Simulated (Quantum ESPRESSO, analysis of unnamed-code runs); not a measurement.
### Li2TeO3 (C2/m):H_O (0), modes by finite differences (Quantum ESPRESSO)

The cell holds 48 atoms: 16 Li, 8 Te, 23 O and 1 H. Its edges and angles: a = 10.928 Å, b = 10.928 Å, c = 13.088 Å, α = 92.5°, β = 92.5°, γ = 123.6°. It derives from Li2TeO3. Vacuum lies along c. Nearest the centre at fractional (0.337, 0.491, 0.083): H11 at 0.12 Å, Li38 at 1.96 Å, Li13 at 2.00 Å, Li4 at 2.13 Å, Te5 at 2.30 Å, O48 at 2.90 Å, O9 at 2.94 Å, O22 at 2.95 Å.

* method: Quantum ESPRESSO plane-wave DFT, PBEsol, GBRV 1.5 PBEsol potentials; relaxation of all atoms of a defect supercell at fixed charge in a uniform background (and 2 further levels or steps)
* program: Quantum ESPRESSO 7.5 and analysis of the unnamed code runs 0.2.0
* settings of one run: cutoff 612.256 eV, 126 bands, valence Li: 3.0, H: 1.0, Te: 6.0, O: 6.0 e, potential kinds Li: us, H: us, Te: us, O: us
* cost: 25 runs, 60 min in all on 4 MPI ranks of Arm Neoverse V2, shared host (the runs of this entry)
* notes: Values taken over the cell’s volume include its vacuum. The program’s warnings: negative rho. Limits: harmonic modes at zero temperature, one cell at the zone centre, and PBEsol’s own bond lengths, which move frequencies by a few per cent; hydrogen in a bridge or a short hydrogen bond is strongly anharmonic, and modes on the outer displaced atoms depend on the cut.
* atoms displaced: 4
* highest modes: 770, 737, 624, 522 cm⁻¹
* highest mode lies on: H11, share 0.98

The highest mode lies at 770 cm⁻¹, with a share of 0.98 on H11. In the relaxed cell the nearest neighbours of H11 are Li13 at 2.00 Å, Li38 at 2.04 Å and Li4 at 2.05 Å.

[Hosts, paths, dates, database ids (printed as entryN), source tags and the programs' standing remarks are cut or masked in the printed files.]
